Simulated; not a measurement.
# From PBE to G0W0: WS2 (2H monolayer)

How far does one-shot GW move the PBE gap of WS2 (2H monolayer)?

Program: an electronic-structure code. Level of theory: PBE, then G0W0 on it, plane waves, PAW. Results are calculated unless marked as measured.

**The experiments to reproduce.**

- Gap 2.4 eV: quasiparticle direct gap at K, n=1 exciton energy plus estimated binding energy; reflectance contrast with empirical exciton scaling; 70 K; monolayer (exfoliated uncapped monolayer on fused silica) on fused silica (“Coulomb engineering of the bandgap in 2D semiconductors”, 2017, arxiv:1702.01204).

- Gap 2.72 eV: quasiparticle gap from STS in WS2 area away from isolated Mo atoms; STS; 87 K; monolayer on graphite (“Microscopic basis for the band engineering of Mo1−xWxS2-based heterojunction”, 2015, pmc:4595798).

- Gap 2.14 eV: transport (quasiparticle) gap of monolayer from electron and hole threshold voltage difference; ionic liquid gated FET transport; 240 K; monolayer (exfoliated monolayer on SiO2/Si covered by DEME-TFSI ionic liquid) (“Mono- and Bilayer WS2 Light-Emitting Transistors”, 2014, arxiv:1403.7551).

- Gap 1.93 eV: optical gap, neutral exciton PL peak; photoluminescence, 532 nm excitation; monolayer (CVD island on single-layer and bilayer graphene/SiC, ambient conditions) on graphene on 6H-SiC(0001) (“Nanoscale patterning of quasiparticle band alignment”, 2019, arxiv:1903.05345).

- Gap 2 eV: optical gap from PL, approximate; photoluminescence; monolayer (sulfurized MBE-grown WO3 monolayer on sapphire) on Al2O3 (“Surface enhanced Raman scattering of monolayer MX2 with metallic nano particles”, 2016, pmc:4960528).

This is a selection; 30 further reports are not listed.

## Step 1: The starting structure

The cell holds 3 atoms: 1 W and 2 S. Cell: a = 3.601 Å, b = 3.601 Å, c = 34.200 Å, α = 90.0°, β = 90.0°, γ = 120.0°. Vacuum lies along c.

The start is a generated structure, not a measured one. Spin-orbit coupling is left out unless a step names it. The default PAW set here is soft_2. Its files were made with PBE. The Coulomb interaction is cut off across the vacuum.

## Step 2: Relaxation

A relaxation at this level of theory: leftover forces would pass straight into the levels.

This step: DFT, PBE, plane waves, PAW.

Contents of input.yaml:

```yaml
crystal:
  lattice:
    - [3.60135678, 0.0, 0.0]
    - [-1.80067839, 3.1188664596, 0.0]
    - [0.0, 0.0, 34.2]
  atoms:
    - { symbol: W, position: [0.3333333333, 0.6666666667, 0.5] }
    - { symbol: S, position: [0.6666666667, 0.3333333333, 0.5514076807] }
    - { symbol: S, position: [0.6666666667, 0.3333333333, 0.4485923193] }
  periodic: [true, true, false]
kpoints:
  mp_grid: { grid: [6, 6, 1] }
hamiltonian:
  xc: pbe
scf:
  occupations: { method: fermi_dirac, width: 0.02 }
relax:
  f_tol: 0.01
  max_steps: 100
  cell: {}
```

The run is started by

```sh
> dft run input.yaml --threads 3 --pin off --max-ram 64512MiB --backend cuda --events-out ev --progress --plain --runs-dir out --devices 1 --max-vram 24GiB  # rebuilt from the run's record
```

Numbers of over 12 decimals in the logs are rounded to 6 here.

Log:

```text
GPUs: using 1 of 1 available (devices: 1).
Engine: dft, x86_64-unknown-linux-gnu
Pseudopotentials: kind: paw
Pseudopotential: W, paw, valence charge 14, recommended cutoff 420 eV (normal), W.paw
Pseudopotential: S, paw, valence charge 6, recommended cutoff 420 eV (normal), S.paw
Functional definition: PBE
  parameter kappa = 0.804
  parameter beta = 0.066725
  exchange = pbe_x(kappa = kappa, mu = beta*pi^2/3)
  correlation = pbe_c(beta = beta)
device memory: the entry about to start is reckoned to put 2.4 GiB on a device that reports 51.5 GiB free (of which the cap on the GPU budget leaves the run 24.0 GiB)
GPU FFT provider: cuFFT
GPU libraries: cuBLAS 13.8.2, cuFFT 12.4.0, cuSOLVER 12.3.4
Crystal: 3 atoms, lattice volume = 384.140 Å³
Basis set: ecut = 420 eV, 7423 PW (Γ), exchange–correlation on 50×50×480 points (8 copies of the dense FFT grid, shifted against one another)
Bands: 17, of which v1, the nominal top of the filled ones, is band 13 counted from 1 (12 counted from 0)
Symmetry: 12 space group operations
Space group: P-6m2 (ITA 187), of the structure as read, at distance tolerance 7.3e-5 Å
k-points: 7 of 36 (time reversal used)
Non-local potential: W, projectors of the file, l = 0: 3, l = 1: 2, l = 2: 2, l = 3: 1
Non-local potential: S, projectors of the file, l = 0: 2, l = 1: 2, l = 2: 2
PAW form: soft (Blöchl's): semilocal exchange-correlation on the pseudo side does not see the compensation charge
PAW one-centre angular grid: W, 590 points (default); XC on 64 Gauss nodes
PAW one-centre angular grid: S, 110 points (default); XC on 64 Gauss nodes
Initial density: superposition of atomic densities (neutral atoms: chi_scale 0, normalization atom), corrected by the library's trained network
Initial wavefunctions: pseudopotential atomic-orbital guess
GPU buffer pool allocated for 150000 grid points (all kernels)
GPU transforms: local potential and band sums: pruned to the plane-wave sphere, on 25×25×240
Functional: x = pbe(κ = 0.804, μ = 0.219515), c = pbe(β = 0.066725)
SCF iter   1: F=—  HF=-12188.915007 eV  |F-HF|=—  |Δ(HF+E_count)|=         —  Δρ=2.63e-3  dr2=6.42e-2  ethr=1.77e-3  ⟨swp⟩=13.4  Hψ=1029  notcnv=0
preconditioner: auto → Resta (q_TF=auto, 1.742 Å⁻¹)  ε∞=2.5  [insulator: Δε(μ)=0.973 eV  Ē_g=6.491 eV  σ=0.020 eV  W_gap=1.00  n_scr=18 (ndim 8)  ℏωp=8.0 eV  f_vac=0.785  D(μ)=0.00/eV (n_scr^D=0)  ε∞_Penn≈2.5  vacuum switching on, ρ_ref=3.1e-3 e/Å³]
SCF iter   2: F=—  HF=-12188.930152 eV  |F-HF|=—  |Δ(HF+E_count)|=   1.51e-2  Δρ=3.28e-3  dr2=1.25e-1  ethr=2.47e-4  ⟨swp⟩=3.7  Hψ=305  notcnv=0
SCF iter   3: F=—  HF=-12188.915680 eV  |F-HF|=—  |Δ(HF+E_count)|=   1.45e-2  Δρ=1.25e-3  dr2=9.22e-3  ethr=2.47e-4  ⟨swp⟩=2.1  Hψ=170  notcnv=0
SCF iter   4: F=—  HF=-12188.918040 eV  |F-HF|=—  |Δ(HF+E_count)|=   2.36e-3  Δρ=4.60e-4  dr2=2.73e-3  ethr=3.55e-5  ⟨swp⟩=3.3  Hψ=272  notcnv=0
SCF iter   5: F=—  HF=-12188.917784 eV  |F-HF|=—  |Δ(HF+E_count)|=   2.56e-4  Δρ=1.81e-4  dr2=3.82e-4  ethr=1.05e-5  ⟨swp⟩=1.9  Hψ=177  notcnv=0
SCF iter   6: F=—  HF=-12188.917775 eV  |F-HF|=—  |Δ(HF+E_count)|=   8.49e-6  Δρ=6.53e-5  dr2=3.61e-5  ethr=1.47e-6  ⟨swp⟩=3.0  Hψ=210  notcnv=0
SCF iter   7: F=—  HF=-12188.917731 eV  |F-HF|=—  |Δ(HF+E_count)|=   4.43e-5  Δρ=3.36e-5  dr2=9.44e-6  ethr=1.39e-7  ⟨swp⟩=2.0  Hψ=187  notcnv=0
SCF iter   8: F=—  HF=-12188.917730 eV  |F-HF|=—  |Δ(HF+E_count)|=   8.29e-7  Δρ=9.58e-6  dr2=3.75e-7  ethr=3.63e-8  ⟨swp⟩=2.7  Hψ=216  notcnv=0
SCF iter   9: F=-12188.917730 eV  HF=-12188.917730 eV  |F-HF|=8.09e-9  |Δ(HF+E_count)|=   1.23e-7  Δρ=1.86e-6  dr2=1.25e-8  ethr=3.85e-10  ⟨swp⟩=7.1  Hψ=566  notcnv=0
SCF 1 converged in 9 iterations: F = -12188.917730 eV  dr2 = 1.25e-8
  greatest PAW one-centre occupation: 1.000 electrons in one spin orbital (limit 2), on the W atom at site 0 (counted from 0), in its partial waves of l = 0
relax step   1: F+E_penalty+E_count = -12188.91772989 eV  Δ(F+E_penalty+E_count) = +0.000e0 eV  max|allowed force component| = 3.552e0 eV/Å  Δτ_max = 0.0000 Å  P = -16.892 N/m  Ω = 384.140 Å³  fix = [c, alpha, beta]  reactions: c -0.000 N/m  (9 SCF iters, dr2 threshold 1.00e-7 eV, accepted)
[...]
relax step   2: F+E_penalty+E_count = -12190.22300434 eV  Δ(F+E_penalty+E_count) = -1.305e0 eV  max|allowed force component| = 1.576e0 eV/Å  Δτ_max = 0.1914 Å  P = -14.901 N/m  Ω = 374.558 Å³  energy of the carried Pulay correction = +1.522e-4 eV  fix = [c, alpha, beta]  reactions: c -0.000 N/m  (7 SCF iters, dr2 threshold 3.00e-7 eV, accepted)
[...]
relax step   3: F+E_penalty+E_count = -12191.05061201 eV  Δ(F+E_penalty+E_count) = -8.276e-1 eV  max|allowed force component| = 1.137e0 eV/Å  Δτ_max = 0.1145 Å  P = -6.669 N/m  Ω = 338.754 Å³  energy of the carried Pulay correction = +7.566e-4 eV  fix = [c, alpha, beta]  reactions: c -0.000 N/m  (8 SCF iters, dr2 threshold 3.00e-7 eV, accepted)
[...]
relax step   4: F+E_penalty+E_count = -12191.43045529 eV  Δ(F+E_penalty+E_count) = -3.798e-1 eV  max|allowed force component| = 1.836e-1 eV/Å  Δτ_max = 0.1031 Å  P = -0.656 N/m  Ω = 304.493 Å³  energy of the carried Pulay correction = +1.394e-3 eV  fix = [c, alpha, beta]  reactions: c -0.000 N/m  (7 SCF iters, dr2 threshold 3.00e-7 eV, accepted)
[...]
relax step   5: F+E_penalty+E_count = -12191.43557025 eV  Δ(F+E_penalty+E_count) = -5.115e-3 eV  max|allowed force component| = 2.378e-3 eV/Å  Δτ_max = 0.0167 Å  P = +0.100 N/m  Ω = 300.557 Å³  energy of the carried Pulay correction = +1.471e-3 eV  fix = [c, alpha, beta]  reactions: c +0.000 N/m  (6 SCF iters, dr2 threshold 3.00e-7 eV, accepted)
[...]
relax step   6: F+E_penalty+E_count = -12191.43559541 eV  Δ(F+E_penalty+E_count) = -2.516e-5 eV  max|allowed force component| = 4.505e-3 eV/Å  Δτ_max = 0.0006 Å  P = -0.022 N/m  Ω = 300.959 Å³  energy of the carried Pulay correction = +1.463e-3 eV  fix = [c, alpha, beta]  reactions: c -0.000 N/m  (5 SCF iters, dr2 threshold 1.36e-8 eV, accepted)
[...]
relax step   7: F+E_penalty+E_count = -12191.43429320 eV  Δ(F+E_penalty+E_count) = +1.302e-3 eV  max|allowed force component| = 4.052e-3 eV/Å  Δτ_max = 0.0000 Å  P = -0.025 N/m  Ω = 300.959 Å³  fix = [c, alpha, beta]  reactions: c -0.000 N/m  stress off target by 2.48e-2 N/m on what of the cell is left free  SCF on the basis re-selected at this cell (its energy is not comparable with the rows above)  (7 SCF iters)
basis re-selected at this cell: Δ(F+E_penalty+E_count) = +1.302e-3 eV, ΔP = -0.003 N/m vs the last step (what re-selecting the basis moved, of the pressure what is left beyond the Pulay correction that the steps carried, after the strain that the cell walked since its last selection, with what the two solves' SCF thresholds leave and, on support functions, any second-order correction that the steps lacked; it is no measure of the basis error at this ecutwfc). The dense FFT grid was sized anew with the basis: this SCF ran on 24×24×240 points, the steps before it on 25×25×240, so part of this shift can come from that change (see relax.cell in the input reference). [rest of the remark cut]
SCF converged after 7 iterations
Free energy (F): -12191.434293 eV
Harris-Foulkes:  -12191.434293 eV  (|F-HF|=1.09e-11)
Internal energy: -12191.434293 eV  (E = F + TS)
E sigma→0 (E₀):  -12191.434293 eV
Fermi energy:    -4.811323 eV
--- Per-component energies (eV) ---
  E_band       = -622.295131
  E_kinetic    = 664.979335
  E_local      = -51033.604023  (includes V_loc(G=0)·N_el)
  E_nonlocal   = 57.244876
  E_hartree    = 25119.199398
  E_xc         = -461.618497
  E_vxc        = -414.291525  (∫ρ·V_xc dr)
  E_paw        = -9763.057429  (= ΣΔE_a)
  E_vpaw       = -135.022397  (= ΣTr[D̂ρ^β])
  E_aug_tail   = -0.000060  (compensation charges beyond the density's cutoff)
  E_ewald      = 23225.422104
  E_smearing   = -0.000000  (= −TS)
  E_closure    = -0.000000  (closes the sum)
  Σ components = -12191.434293   (vs F -12191.434293, Δ=0.00e0)
--- Forces (eV/Å), atoms counted from 1 ---
  atom   1  W      0.00000000    -0.00000000    -0.00000000
  atom   2  S      0.00000000     0.00000000    -0.00405169
  atom   3  S      0.00000000    -0.00000000     0.00405169
  max |Σ_I F_I| component: 9.54e-18 eV/Å
--- 2D stress c σ (N/m, compression-positive) ---
       -0.024836      -0.000000       0.000000
       -0.000000      -0.024836       0.000000
        0.000000       0.000000      -0.000000
  P = ½ c Tr σ = -0.0248 N/m
--- Band table (eV; the first three rows and the last of 7) ---
  k-point 0: bands = [... 9 lower, -7.8145, -7.3313, -7.3313, -5.7559, -2.8444, -2.8444, -2.6957, -2.6957]
  k-point 1: bands = [... 9 lower, -8.1370, -7.9249, -7.1151, -6.0771, -3.3615, -3.0146, -2.9290, -2.1473]
  k-point 2: bands = [... 9 lower, -8.7721, -7.6230, -7.3253, -6.9020, -3.1666, -3.1339, -2.1011, -1.2778]
  k-point 6: bands = [... 9 lower, -9.5886, -8.9419, -8.0781, -5.7159, -3.9080, -2.3794, -1.7069, -0.2310]
--- Relaxed structure (6 steps of the walk, 6 accepted, 1 SCFs on fresh bases) ---
  F+E_penalty+E_count = -12191.43429320 eV   max|allowed force component| = 4.052e-3 eV/Å   (the final SCF, on the basis selected at the relaxed cell)
  cell:  # Å, volume = 300.9590 Å³
    - [3.187684, 0, 0]
    - [-1.593842, 2.760615, 0]
    - [0, 0, 34.2]
  atoms:
    - { symbol: W, position: [0.333333, 0.666667, 0.500000] }
    - { symbol: S, position: [0.666667, 0.333333, 0.545950] }
    - { symbol: S, position: [0.666667, 0.333333, 0.454050] }
```

The job ended after 34 s (1 × NVIDIA H100 80GB HBM3 (shared by 3 runs) with 3 threads of AMD EPYC 7R13 (Zen 3), shared host; peak memory 1 GiB; 48 s of CPU time).

Relaxation path:

```
step  energy less that of the first step (eV)  largest force component (eV/Å)  volume (Å³)
   1                                   0.0000                          3.5518       384.14
   2                                  -1.3053                          1.5758       374.56
   3                                  -2.1329                          1.1370       338.75
   4                                  -2.5127                          0.1836       304.49
   5                                  -2.5178                          0.0024       300.56
   6                                  -2.5179                          0.0045       300.96
  7*                                  -2.5166                          0.0041       300.96
```

Relaxation steps marked * repeat the geometry before them on a plane-wave basis chosen anew for their cell, so energy and pressure can jump there.

The run keeps the 12 symmetry operations that it works with, so distortions that break them were not tested.

```
cell as run  before  after   change
      a (Å)   3.601  3.188  -11.5 %
      b (Å)   3.601  3.188  -11.5 %
```

The atoms that moved most (Å, along periodic axes as changes of fractional coordinates times the final cell, across vacuum about the mean position):

```
atom     dx     dy      dz  length
  S2  0.000  0.000  -0.187   0.187
  S3  0.000  0.000   0.187   0.187
```

The relaxed structure:

```cif
data_structure
_symmetry_space_group_name_H-M 'P 1'
_symmetry_Int_Tables_number 1
_cell_length_a 3.1877
_cell_length_b 3.1877
_cell_length_c 34.2000
_cell_angle_alpha 90.000
_cell_angle_beta 90.000
_cell_angle_gamma 120.000
_cell_volume 300.96
loop_
_atom_site_label
_atom_site_type_symbol
_atom_site_fract_x
_atom_site_fract_y
_atom_site_fract_z
_atom_site_occupancy
W1 W 0.33333 0.66667 0.50000 1
S2 S 0.66667 0.33333 0.54595 1
S3 S 0.66667 0.33333 0.45405 1
```

## Step 3: Bands along the symmetry lines

Levels along a band path, at the cheap level, show where the edges lie and whether the meshes to come will hold them.

The cell differs from the one that the last finished run ended in (c 34.200 → 29.500 Å).

Contents of input.yaml:

```yaml
crystal:
  lattice:
    - [3.1876840329, 0.0, 0.0]
    - [-1.5938420165, 2.7606153518, 0.0]
    - [0.0, 0.0, 29.5]
  atoms:
    - { symbol: W, position: [0.3333333333, 0.6666666667, 0.5] }
    - { symbol: S, position: [0.6666666667, 0.3333333333, 0.5532708694] }
    - { symbol: S, position: [0.6666666667, 0.3333333333, 0.4467291306] }
  periodic: [true, true, false]
kpoints:
  mp_grid: { grid: [9, 9, 1] }
  band_path:
    path:
      - [0, 0, 0]
      - [0.5, 0, 0]
      - [0.3333333333333, 0.3333333333333, 0]
      - [0, 0, 0]
    npoints: 10
hamiltonian:
  xc: pbe
scf:
  occupations: { method: fermi_dirac, width: 0.02 }
  n_extra_bands: 5
output:
  eigenvalues: true
  forces: true
  stress: true
  write_density: true
  write_potential: true
  elf: true
  volumetric_format: npy
```

Log:

```text
[...]
GPUs: using 1 of 1 available (devices: 1).
[...]
GPU FFT provider: cuFFT
GPU libraries: cuBLAS 13.8.2, cuFFT 12.4.0, cuSOLVER 12.3.4
Crystal: 3 atoms, lattice volume = 259.599 Å³
Basis set: ecut = 420 eV, 5127 PW (Γ), exchange–correlation on 48×48×400 points (8 copies of the dense FFT grid, shifted against one another)
Bands: 18, of which v1, the nominal top of the filled ones, is band 13 counted from 1 (12 counted from 0)
Symmetry: 12 space group operations
[...]
k-points: 12 of 81 (time reversal used)
[...]
GPU buffer pool allocated for 115200 grid points (all kernels)
[...]
SCF iter   1: F=—  HF=-12191.429361 eV  |F-HF|=—  |Δ(HF+E_count)|=         —  Δρ=2.59e-3  dr2=2.13e-2  ethr=1.77e-3  ⟨swp⟩=16.6  Hψ=2316  notcnv=0
[...]
SCF iter   7: F=-12191.436805 eV  HF=-12191.436805 eV  |F-HF|=4.91e-8  |Δ(HF+E_count)|=   1.40e-7  Δρ=2.12e-6  dr2=4.88e-9  ethr=3.85e-10  ⟨swp⟩=27.0  Hψ=2690  notcnv=0
SCF 1 converged in 7 iterations: F = -12191.436805 eV  dr2 = 4.88e-9
[...]
NSCF: frozen V_eff on 31 k-points, pencils in batches of 32, up to order 80
SCF converged after 7 iterations
Free energy (F): -12191.436805 eV
[...]
Internal energy: -12191.436805 eV  (E = F + TS)
E sigma→0 (E₀):  -12191.436805 eV
Fermi energy:    -4.813777 eV
[...]
--- Forces (eV/Å), atoms counted from 1 ---
  atom   1  W     -0.00000000     0.00000000     0.00000000
  atom   2  S      0.00000000    -0.00000000    -0.00762845
  atom   3  S      0.00000000    -0.00000000     0.00762845
  max |Σ_I F_I| component: 2.54e-17 eV/Å
--- 2D stress c σ (N/m, compression-positive) ---
       -0.032910      -0.000000       0.000000
       -0.000000      -0.032910       0.000000
        0.000000       0.000000       0.000000
  P = ½ c Tr σ = -0.0329 N/m
--- Band table (eV; the first three rows and the last of 12) ---
  k-point 0: bands = [... 9 lower, -7.8160, -7.3331, -7.3331, -5.7574, -2.8464, -2.8464, -2.6983, -2.6983, ... 1 higher]
  k-point 1: bands = [... 9 lower, -8.3623, -7.6336, -7.0867, -5.8733, -3.1230, -2.9758, -2.8667, -2.4903, ... 1 higher]
  k-point 2: bands = [... 9 lower, -8.2383, -7.8666, -7.2672, -6.3960, -3.4385, -3.1441, -2.7243, -1.8025, ... 1 higher]
  k-point 11: bands = [... 9 lower, -9.5906, -8.9435, -8.0799, -5.7191, -3.9099, -2.3814, -1.7101, -0.2328, ... 1 higher]
```

Wall time 17 s (1 × NVIDIA H100 80GB HBM3 (shared by 3 runs) with 3 threads); peak memory 1 GiB.

In the SCF lines HF is the Harris–Foulkes energy and dr2 the Hartree energy of the density residual, in eV; the loop may stop once dr2 is under the threshold and the program's other checks hold. Hψ counts applications of the Hamiltonian.

Numbers from this step:

* filled bands: 13
* gap: 1.809 eV
* valence top at: K
* conduction bottom at: K
* least direct gap: 1.809 eV
* cell height: 29.5 Å
* thickness between outer atoms: 3.143 Å
* ionisation potential (top face): 5.719 eV
* electron affinity (top face): 3.910 eV

The gap is direct, at (0.333, 0.333, 0.000).

The electronic bands at the labelled points (eV, zero at the top of the highest nominally filled band):

```
  point  band 10  band 11  band 12  band 13  band 14  band 15  band 16  band 17
      Γ    -2.10    -1.61    -1.61    -0.04     2.87     2.87     3.02     3.02
halfway    -2.67    -2.00    -1.64    -0.85     2.31     2.54     3.14     4.07
      M    -3.39    -2.12    -1.27    -0.91     2.83     3.28     4.03     4.69
halfway    -3.41    -2.78    -2.13    -0.43     2.51     3.54     3.81     4.75
      K    -3.87    -3.22    -2.36     0.00     1.81     3.34     4.01     5.49
halfway    -3.42    -2.26    -1.36    -0.85     2.02     2.78     2.97     4.52
      Γ    -2.10    -1.61    -1.61    -0.04     2.87     2.87     3.02     3.02
```

Electrostatic potential energy in the ca plane at fractional y = 0.333, with atoms of S within 0.2 Å of it. With pseudopotentials it is smooth inside the atoms' cores, unlike the true potential.

Values in eV, 5 rows by 16 columns, each cell a mean:
```
  0   0   0   0   0   0  -8 -29 -11 -11 -29  -8   0   0   0   0
  0   0   0   0   0   0 -17 -38 -14 -15 -38 -16   0   0   0   0
  0   0   0   0   0   0  -9 -30 -11 -11 -30  -8   0   0   0   0
  0   0   0   0   0   0  -2  -6 -15 -15  -6  -2   0   0   0   0
  0   0   0   0   0   0  -2  -5 -15 -15  -5  -2   0   0   0   0
```
Columns run along c (16.0 Å, from fractional 0.20 to 0.74 of the cell; values clipped at the 3rd and 97th percentile), rows up along a (3.2 Å). Atoms in or near the plane, at fractional coordinates: S at (0.55, 0.67), S at (0.45, 0.67).

Valence density in the ca plane at fractional y = 0.333, with atoms of S within 0.2 Å of it. It is the smooth field of the valence electrons, not physical close to the nuclei.

Values in units of 1e-1 e/Å³, 5 rows by 16 columns, each cell a mean:
```
0.0 0.0 0.0 0.0 0.0 0.2 3.6 9.1 4.8 4.9 9.1 3.5 0.2 0.0 0.0 0.0
0.0 0.0 0.0 0.0 0.0 0.3 6.3 7.4 5.6 5.8 7.4 6.0 0.2 0.0 0.0 0.0
0.0 0.0 0.0 0.0 0.0 0.2 3.7 9.1 4.9 5.0 9.1 3.5 0.2 0.0 0.0 0.0
0.0 0.0 0.0 0.0 0.0 0.1 0.8 2.9 5.2 5.1 2.8 0.8 0.1 0.0 0.0 0.0
0.0 0.0 0.0 0.0 0.0 0.1 0.8 2.7 5.0 4.9 2.7 0.7 0.1 0.0 0.0 0.0
```
Columns run along c (16.0 Å, from fractional 0.20 to 0.74 of the cell), rows up along a (3.2 Å). Atoms in or near the plane, at fractional coordinates: S at (0.55, 0.67), S at (0.45, 0.67).

(Part 1 of 2 ends here.)

[Paths, hosts, dates, memory and timing lines, banners, echoed tables and standing remarks are left out of the program output.]

[Logs are printed without paths, hosts, clocks, repeated set-up lines and the standing remarks that a program may print on its own settings, such as how far it seeks lower states.]

[Runs of the session that timed out or met a known fault of the program may be left out.]

[Cells called generated may have been cut or substituted from an entry of the Crystallography Open Database or the Materials Project.]

[Hosts, paths, dates, database ids (printed as entryN), source tags and the programs' standing remarks are cut or masked in the printed files.]
